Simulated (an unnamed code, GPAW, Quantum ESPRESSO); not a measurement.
# Bands by layer and vacuum level of monolayer ZrBr, part 5 of 6

How far below the vacuum do the levels of monolayer ZrBr lie, and where along the normal do they sit?

unnamed code, Quantum ESPRESSO 7.5 and GPAW 26.7.0; DFT, LDA, plane-wave PAW, default files, scalar-relativistic (the session's first sound run).

So far. Step 2 (The crystal that the slab is cut from): At the Fermi level the DOS is 3.56 states/eV a cell, and on the broadened curves Zr 4d holds 89 % of the total there. Step 4 (Layer-resolved bands, DOS and potential): The largest force component on a free atom is 0.098 eV/Å. The relaxation held a dispersion term that this run leaves out, so the two needn't agree; the term doesn't enter the levels.

## 8. Quantum ESPRESSO: bands

Level of this step: DFT, LDA, plane waves, ultrasoft GBRV pseudopotentials, scalar-relativistic (Quantum ESPRESSO).

The bands are solved at chosen points on the fixed potential, and their plane-wave coefficients give each state's share by layer.

File bands.in:

```
&control
  calculation = 'bands'
  prefix = 'pes'
  outdir = './tmp'
  pseudo_dir = './pp'
  verbosity = 'high'
/
&system
  ibrav = 0
  nat = 4
  ntyp = 2
  ecutwfc = 40.0
  ecutrho = 200.0
  occupations = 'smearing'
  nbnd = 27
  smearing = 'fd'
  degauss = 0.00367
/
&electrons
  conv_thr = 4e-09
  mixing_beta = 0.3
  electron_maxstep = 120
  mixing_mode = 'local-TF'
  diago_full_acc = .true.
/
ATOMIC_SPECIES
Br 79.9040 br_lda_v1.4.uspp.F.UPF
Zr 91.2240 zr_lda_v1.uspp.F.UPF
CELL_PARAMETERS angstrom
 3.454387154 0.000000000 0.000000000
 -1.727193577 2.991587030 0.000000000
 0.000000000 0.000000000 21.341300547
ATOMIC_POSITIONS crystal
Br 0.333333333 0.666666667 0.643654355
Zr 0.666666667 0.333333333 0.556314616
Zr 0.333333333 0.666666667 0.443685384
Br 0.666666667 0.333333333 0.356345645
K_POINTS crystal
48
 0.33333333 0.33333333 0.00000000 1
 0.31666667 0.31666667 0.00000000 1
 0.30000000 0.30000000 0.00000000 1
 0.28333333 0.28333333 0.00000000 1
 0.26666667 0.26666667 0.00000000 1
 0.25000000 0.25000000 0.00000000 1
 ! [... 40 more points ...]
 0.36666667 0.26666667 0.00000000 1
 0.35000000 0.30000000 0.00000000 1
```

Run with:

```
OMP_NUM_THREADS=1 mpirun -n 8 pw.x -nk 8 -in bands.in > bands.out
```

Log:

```text
[banner, memory and clock lines left out]
Program PWSCF v.7.5 starts

          URL

     Atomic positions and unit cell read from directory:
     ./tmp/pes.save/

     Message from routine setup:
     using ibrav=0 with symmetry is DISCOURAGED, use correct ibrav instead

     G-vector sticks info

     bravais-lattice index     =            0
     lattice parameter (alat)  =       6.5278  a.u.
     unit-cell volume          =    1488.2988 (a.u.)^3
     number of atoms/cell      =            4
     number of atomic types    =            2
     number of electrons       =        38.00
     number of Kohn-Sham states=           27
     kinetic-energy cutoff     =      40.0000  Ry
     charge density cutoff     =     200.0000  Ry
     Exchange-correlation= SLA  PZ   NOGX NOGC
                           (   1   1   0   0   0   0   0)

     celldm(1)=   6.527846  celldm(2)=   0.000000  celldm(3)=   0.000000
     celldm(4)=   0.000000  celldm(5)=   0.000000  celldm(6)=   0.000000

     crystal axes: (cart. coord. in units of alat)
               a(1) = (   1.000000   0.000000   0.000000 )
               a(2) = (  -0.500000   0.866025   0.000000 )
               a(3) = (   0.000000   0.000000   6.178028 )

     reciprocal axes: (cart. coord. in units 2 pi/alat)
               b(1) = (  1.000000  0.577350 -0.000000 )
               b(2) = (  0.000000  1.154701  0.000000 )
               b(3) = (  0.000000 -0.000000  0.161864 )

     PseudoPot. # 1 for Br read from file:
     ./pp/br_lda_v1.4.uspp.F.UPF
     Pseudo is Ultrasoft + core correction, Zval =  7.0
     Generated by new atomic code, or converted to UPF format
     Using radial grid of  879 points,  6 beta functions with:
                l(1) =   0
                l(2) =   0
                l(3) =   1
                l(4) =   1
                l(5) =   2
                l(6) =   2
     Q(r) pseudized with  8 coefficients,  rinner =    1.100   1.100   1.100
                                                       1.100   1.100

     PseudoPot. # 2 for Zr read from file:
     ./pp/zr_lda_v1.uspp.F.UPF
     Pseudo is Ultrasoft + core correction, Zval = 12.0
     Generated by new atomic code, or converted to UPF format
     Using radial grid of  887 points,  6 beta functions with:
                l(1) =   0
                l(2) =   0
                l(3) =   1
                l(4) =   1
                l(5) =   2
                l(6) =   2
     Q(r) pseudized with  6 coefficients,  rinner =    1.200   1.200   1.200
                                                       1.200   1.200

     atomic species   valence    mass     pseudopotential
     Br                7.00    79.90400     Br( 1.00)
     Zr               12.00    91.22400     Zr( 1.00)

     12 Sym. Ops., with inversion, found

                                    s                        frac. trans.

      isym =  1     identity

 cryst.   s( 1) = (     1          0          0      )
                  (     0          1          0      )
                  (     0          0          1      )

 cart.    s( 1) = (  1.0000000  0.0000000  0.0000000 )
                  (  0.0000000  1.0000000  0.0000000 )
                  (  0.0000000  0.0000000  1.0000000 )

      isym =  2     180 deg rotation - cart. axis [1,0,0]

 cryst.   s( 2) = (     1          0          0      )
                  (    -1         -1          0      )
                  (     0          0         -1      )

 cart.    s( 2) = (  1.0000000  0.0000000  0.0000000 )
                  (  0.0000000 -1.0000000  0.0000000 )
                  (  0.0000000  0.0000000 -1.0000000 )

      isym =  3     120 deg rotation - cryst. axis [0,0,1]

 cryst.   s( 3) = (     0          1          0      )
                  (    -1         -1          0      )
                  (     0          0          1      )

 cart.    s( 3) = ( -0.5000000 -0.8660254  0.0000000 )
                  (  0.8660254 -0.5000000  0.0000000 )
                  (  0.0000000  0.0000000  1.0000000 )

      isym =  4     120 deg rotation - cryst. axis [0,0,-1]

 cryst.   s( 4) = (    -1         -1          0      )
                  (     1          0          0      )
                  (     0          0          1      )

 cart.    s( 4) = ( -0.5000000  0.8660254  0.0000000 )
                  ( -0.8660254 -0.5000000  0.0000000 )
                  (  0.0000000  0.0000000  1.0000000 )

      isym =  5     180 deg rotation - cryst. axis [0,1,0]

 cryst.   s( 5) = (    -1         -1          0      )
[...]
cart.    s( 5) = ( -0.5000000 -0.8660254  0.0000000 )
[...]
isym =  6     180 deg rotation - cryst. axis [1,1,0]

 cryst.   s( 6) = (     0          1          0      )
[...]
cart.    s( 6) = ( -0.5000000  0.8660254  0.0000000 )
[...]
isym =  7     inversion

 cryst.   s( 7) = (    -1          0          0      )
[...]
cart.    s( 7) = ( -1.0000000  0.0000000  0.0000000 )
[...]
isym =  8     inv. 180 deg rotation - cart. axis [1,0,0]

 cryst.   s( 8) = (    -1          0          0      )
[...]
cart.    s( 8) = ( -1.0000000  0.0000000  0.0000000 )
[...]
isym =  9     inv. 120 deg rotation - cryst. axis [0,0,1]

 cryst.   s( 9) = (     0         -1          0      )
[...]
cart.    s( 9) = (  0.5000000  0.8660254  0.0000000 )
[...]
isym = 10     inv. 120 deg rotation - cryst. axis [0,0,-1]

 cryst.   s(10) = (     1          1          0      )
[...]
cart.    s(10) = (  0.5000000 -0.8660254  0.0000000 )
[...]
isym = 11     inv. 180 deg rotation - cryst. axis [0,1,0]

 cryst.   s(11) = (     1          1          0      )
                  (     0         -1          0      )
                  (     0          0          1      )

 cart.    s(11) = (  0.5000000  0.8660254  0.0000000 )
                  (  0.8660254 -0.5000000  0.0000000 )
                  (  0.0000000  0.0000000  1.0000000 )

      isym = 12     inv. 180 deg rotation - cryst. axis [1,1,0]

 cryst.   s(12) = (     0         -1          0      )
                  (    -1          0          0      )
                  (     0          0          1      )

 cart.    s(12) = (  0.5000000 -0.8660254  0.0000000 )
                  ( -0.8660254 -0.5000000  0.0000000 )
                  (  0.0000000  0.0000000  1.0000000 )

   Cartesian axes

     site n.     atom                  positions (alat units)
         1        Br     tau(   1) = (  -0.0000000   0.5773503   3.9765146  )
[...]
k(    2) = (   0.3166667   0.5484828   0.0000000), wk =   0.0416667
        k(    3) = (   0.3000000   0.5196152   0.0000000), wk =   0.0416667
        k(    4) = (   0.2833333   0.4907477   0.0000000), wk =   0.0416667
        k(    5) = (   0.2666667   0.4618802   0.0000000), wk =   0.0416667
        k(    6) = (   0.2500000   0.4330127   0.0000000), wk =   0.0416667
        k(    7) = (   0.2333333   0.4041452   0.0000000), wk =   0.0416667
        k(    8) = (   0.2166667   0.3752777   0.0000000), wk =   0.0416667
        k(    9) = (   0.2000000   0.3464102   0.0000000), wk =   0.0416667
        k(   10) = (   0.1833333   0.3175426   0.0000000), wk =   0.0416667
        k(   11) = (   0.1666667   0.2886751   0.0000000), wk =   0.0416667
        k(   12) = (   0.1500000   0.2598076   0.0000000), wk =   0.0416667
        k(   13) = (   0.1333333   0.2309401   0.0000000), wk =   0.0416667
        k(   14) = (   0.1166667   0.2020726   0.0000000), wk =   0.0416667
        k(   15) = (   0.1000000   0.1732051   0.0000000), wk =   0.0416667
        k(   16) = (   0.0833333   0.1443376   0.0000000), wk =   0.0416667
[...]
cryst. coord.
[...]
k(   41) = (   0.4666667   0.0666667   0.0000000), wk =   0.0416667
        k(   42) = (   0.4500000   0.1000000   0.0000000), wk =   0.0416667
        k(   43) = (   0.4333333   0.1333333   0.0000000), wk =   0.0416667
        k(   44) = (   0.4166667   0.1666667   0.0000000), wk =   0.0416667
        k(   45) = (   0.4000000   0.2000000   0.0000000), wk =   0.0416667
        k(   46) = (   0.3833333   0.2333333   0.0000000), wk =   0.0416667
        k(   47) = (   0.3666667   0.2666667   0.0000000), wk =   0.0416667
        k(   48) = (   0.3500000   0.3000000   0.0000000), wk =   0.0416667

     Dense  grid:    71119 G-vectors     FFT dimensions: (  30,  30, 192)

     Smooth grid:    50833 G-vectors     FFT dimensions: (  27,  27, 180)

     The potential is recalculated from file :
     ./tmp/pes.save/charge-density

     negative rho (up, down):  1.209E-01 0.000E+00
     Starting wfcs are   34 randomized atomic wfcs

     Band Structure Calculation
     Davidson diagonalization with overlap

     Computing kpt #:     1  of     6 on this pool

     Computing kpt #:     2  of     6 on this pool

     Computing kpt #:     3  of     6 on this pool

     Computing kpt #:     4  of     6 on this pool

     Computing kpt #:     5  of     6 on this pool

     Computing kpt #:     6  of     6 on this pool

     ethr =  1.05E-11,  avg # of iterations = 31.6

     End of band structure calculation

          k = 0.3333 0.5774 0.0000 (  6330 PWs)   bands (ev):

   -46.8757 -46.8757 -25.2323 -25.2323 -25.1716 -24.9647 -24.8700 -24.8700
   -14.1375 -14.1375  -3.8663  -3.7933  -3.5427  -3.5427  -2.7138  -2.7138
     0.6733   1.3704   1.3704   2.9662   3.0512   5.1531   5.1531   5.2709
     5.5034   5.5034   7.9880

          k = 0.3167 0.5485 0.0000 (  6340 PWs)   bands (ev):

   -46.8787 -46.8731 -25.2369 -25.2337 -25.1647 -24.9621 -24.8801 -24.8599
   -14.1416 -14.1403  -3.9103  -3.8563  -3.4871  -3.4473  -2.7181  -2.7172
     0.6739   1.3448   1.3785   2.9629   3.0300   5.0779   5.1682   5.3016
     5.4846   5.5985   7.9198

          k = 0.3000 0.5196 0.0000 (  6352 PWs)   bands (ev):

   -46.8822 -46.8707 -25.2455 -25.2364 -25.1497 -24.9543 -24.8909 -24.8493
   -14.1534 -14.1508  -3.9809  -3.9416  -3.3602  -3.2845  -2.7296  -2.7281
     0.6715   1.3100   1.3741   2.9522   2.9633   4.9709   5.1006   5.3594
     5.5604   5.7565   7.8606

          k = 0.2833 0.4907 0.0000 (  6351 PWs)   bands (ev):

   -46.8862 -46.8686 -25.2528 -25.2386 -25.1323 -24.9422 -24.9014 -24.8389
   -14.1735 -14.1698  -4.0305  -3.9973  -3.2082  -3.1081  -2.7507  -2.7417
     0.6588   1.2744   1.3674   2.8567   2.9385   4.8504   4.9789   5.4273
     5.6858   5.9312   7.7104

          k = 0.2667 0.4619 0.0000 (  6369 PWs)   bands (ev):

   -46.8907 -46.8668 -25.2569 -25.2389 -25.1150 -24.9271 -24.9108 -24.8289
   -14.2021 -14.1977  -4.0463  -4.0142  -3.0446  -2.9408  -2.7797  -2.7461
     0.6307   1.2438   1.3664   2.7233   2.9295   4.7205   4.8369   5.4999
     5.8060   6.0608   7.4635

          k = 0.2500 0.4330 0.0000 (  6355 PWs)   bands (ev):

   -46.8957 -46.8655 -25.2577 -25.2359 -25.0989 -24.9179 -24.9099 -24.8197
[...]
5.8865   6.0914   7.1310

          k = 0.2333 0.4041 0.0000 (  6339 PWs)   bands (ev):

[...]
5.9068   6.0107   6.7671

          k = 0.2167 0.3753 0.0000 (  6359 PWs)   bands (ev):

[...]
5.8530   5.8760   6.4229

          k = 0.2000 0.3464 0.0000 (  6347 PWs)   bands (ev):

[...]
5.7113   5.8086   6.1436

          k = 0.1833 0.3175 0.0000 (  6367 PWs)   bands (ev):

[...]
5.5000   5.7841   5.9400

          k = 0.1667 0.2887 0.0000 (  6359 PWs)   bands (ev):

[...]
5.2877   5.7494   5.7707

          k = 0.1500 0.2598 0.0000 (  6383 PWs)   bands (ev):

[...]
5.1231   5.6078   5.6957

          k = 0.1333 0.2309 0.0000 (  6387 PWs)   bands (ev):

[...]
5.0178   5.4467   5.6248

          k = 0.1167 0.2021 0.0000 (  6401 PWs)   bands (ev):

[...]
4.9592   5.2917   5.5415

          k = 0.1000 0.1732 0.0000 (  6387 PWs)   bands (ev):

[...]
4.9280   5.1515   5.4511

          k = 0.0833 0.1443 0.0000 (  6393 PWs)   bands (ev):

[...]
4.9100   5.0380   5.3591

[...]
k = 0.4667 0.3464 0.0000 (  6332 PWs)   bands (ev):

[...]
5.8016   5.8456   6.6064

          k = 0.4500 0.3753 0.0000 (  6336 PWs)   bands (ev):

[...]
5.7885   5.8215   6.8143

          k = 0.4333 0.4041 0.0000 (  6330 PWs)   bands (ev):

[...]
5.8155   5.8269   7.0032

          k = 0.4167 0.4330 0.0000 (  6328 PWs)   bands (ev):

[...]
5.7995   5.8146   7.1680

          k = 0.4000 0.4619 0.0000 (  6322 PWs)   bands (ev):

[...]
5.7363   5.7814   7.3270

          k = 0.3833 0.4907 0.0000 (  6338 PWs)   bands (ev):

[...]
-14.1629 -14.1589  -4.1364  -4.1151  -3.0934  -3.0473  -2.7555  -2.7342
     0.6971   1.1997   1.2994   2.9725   2.9997   5.0317   5.1800   5.3877
     5.6478   5.7225   7.4923

          k = 0.3667 0.5196 0.0000 (  6336 PWs)   bands (ev):

   -46.8814 -46.8712 -25.2522 -25.2370 -25.1448 -24.9565 -24.8847 -24.8537
   -14.1502 -14.1475  -4.0129  -4.0039  -3.2966  -3.2679  -2.7343  -2.7229
     0.6840   1.2828   1.3540   2.9735   3.0028   5.0649   5.1570   5.3441
     5.5546   5.6493   7.6657

          k = 0.3500 0.5485 0.0000 (  6324 PWs)   bands (ev):

   -46.8785 -46.8732 -25.2385 -25.2333 -25.1638 -24.9623 -24.8788 -24.8610
   -14.1412 -14.1399  -3.9156  -3.8706  -3.4628  -3.4537  -2.7196  -2.7155
     0.6756   1.3404   1.3765   2.9659   3.0354   5.1065   5.1603   5.3021
     5.4921   5.5719   7.8422

     XML data file, pseudopotentials, collected wavefunctions

```

A(k,E), total over k along the path and E. Zero: Fermi level.

Values in eV⁻¹, 12 rows by 16 columns, each cell a mean:
```
1.8 2.1 1.4 1.5 2.5 3.3 3.8 3.6 3.1 2.3 2.9 1.8 0.4 1.0 1.4 1.8
0.1 0.1 0.8 1.9 2.1 0.9 0.2 0.4 1.7 2.1 0.6 0.5 0.6 0.3 0.1 0.1
2.1 2.1 1.3 1.1 1.3 3.0 4.7 4.0 1.8 1.1 1.3 1.7 1.5 1.8 2.1 2.1
0.2 0.3 1.2 1.9 2.1 1.7 0.5 0.9 1.9 2.0 1.0 0.1 0.1 0.1 0.1 0.2
2.6 2.5 2.0 1.4 1.1 0.9 0.5 0.6 1.0 1.2 1.8 1.6 2.1 2.4 2.6 2.7
0.5 0.7 1.1 1.1 1.1 1.4 1.7 1.6 1.2 1.2 1.3 1.6 1.3 0.9 0.4 0.5
0.0 0.0 0.1 0.1 0.2 1.6 3.5 2.4 0.9 0.2 0.1 0.1 0.1 0.1 0.0 0.0
0.1 0.1 0.3 1.8 2.1 2.6 0.8 1.9 2.3 2.0 2.1 2.0 2.1 0.9 0.1 0.1
2.3 3.0 3.3 1.0 1.8 0.2 0.1 0.1 1.2 1.4 0.4 1.4 1.9 3.3 3.4 2.3
3.2 1.5 2.2 3.8 2.0 1.3 1.0 1.1 1.9 2.9 3.0 0.9 0.4 0.3 0.9 3.1
1.2 1.8 0.8 0.1 0.1 0.8 1.1 1.0 0.4 0.1 0.8 2.0 2.2 2.0 2.0 1.2
0.0 0.0 0.0 0.0 0.0 0.0 0.0 0.0 0.0 0.0 0.0 0.1 0.1 0.1 0.1 0.0
```
Columns: k along the path (Å⁻¹) from 0 to 2.87; rows upwards: E (eV) from -7.7 to 3.07.

Peaks of A(k,E) at the labelled points: for each region the eleven nearest the zero at most, each over 6 % of that point's highest, and the highest may be left out; weight and spread sum the levels within three half widths or 0.3 eV, so near peaks share levels. Peaks of the spectral function, the first 40 of 83 rows:

```csv
point,weight on,E (eV),A (1/eV),weight near the peak,rms spread of levels (eV)
K,total,-5.92,8.872,2,0.037
K,total,-5.86,9.063,4,0.146
K,total,-5.6,13.16,3,0.118
K,total,-4.78,12.53,2,0
K,total,-1.38,6.373,1,0
K,total,-0.68,12.44,2,0
K,total,0.92,8.071,2,0.043
K,total,0.98,8.072,2,0.043
K,total,3.1,13.9,3,0.056
K,top,-5.92,4.224,0.956,0.037
K,top,-5.86,4.338,1.907,0.146
K,top,-5.6,6.258,1.432,0.118
K,top,-4.78,5.626,0.898,0
K,top,-1.38,0.463,0.072,0
K,top,-0.68,1.317,0.211,0
K,top,0.92,1.869,0.436,0.042
K,top,0.98,1.648,0.436,0.042
K,top,3.1,2.676,0.67,0.059
K,middle,-5.6,0.644,0.136,0.113
K,middle,-4.78,1.282,0.205,0
K,middle,-1.38,5.447,0.857,0
K,middle,-0.68,9.809,1.577,0
K,middle,0.92,4.334,1.128,0.042
K,middle,0.98,4.777,1.128,0.042
K,middle,3.1,8.552,1.661,0.05
Γ,total,-6.18,6.449,1,0
Γ,total,-5.8,6.441,1,0
Γ,total,-3.1,15.96,4,0.043
Γ,total,-3.04,15.94,4,0.043
Γ,total,-2.1,6.466,1,0
Γ,total,-1.46,6.376,1,0
Γ,total,0.48,12.86,2,0
Γ,total,0.9,8.664,3,0.054
Γ,total,1.02,13.5,3,0.054
Γ,total,2.8,13.39,4,0.109
Γ,total,3.02,13.36,4,0.109
Γ,top,-6.18,2.24,0.346,0
Γ,top,-5.8,2.631,0.41,0
Γ,top,-3.1,7.319,1.852,0.043
Γ,top,-3.04,7.433,1.852,0.043
```

Levels are drawn here with a half width of 0.05 eV, so heights of A(k,E) don't compare between steps with other widths.

[end of part 5 of 6]

[Logs are printed without paths, hosts, clocks, repeated set-up lines and the standing remarks that a program may print on its own settings, such as how far it seeks lower states.]

[Hosts, paths, dates, database ids (printed as entryN), source tags and the programs' standing remarks are cut or masked in the printed files.]

[Maps of the electrostatic potential energy from the unnamed code leave out the sawtooth potential of an applied field or a dipole correction, so their vacuum need not be flat; work functions include it.]
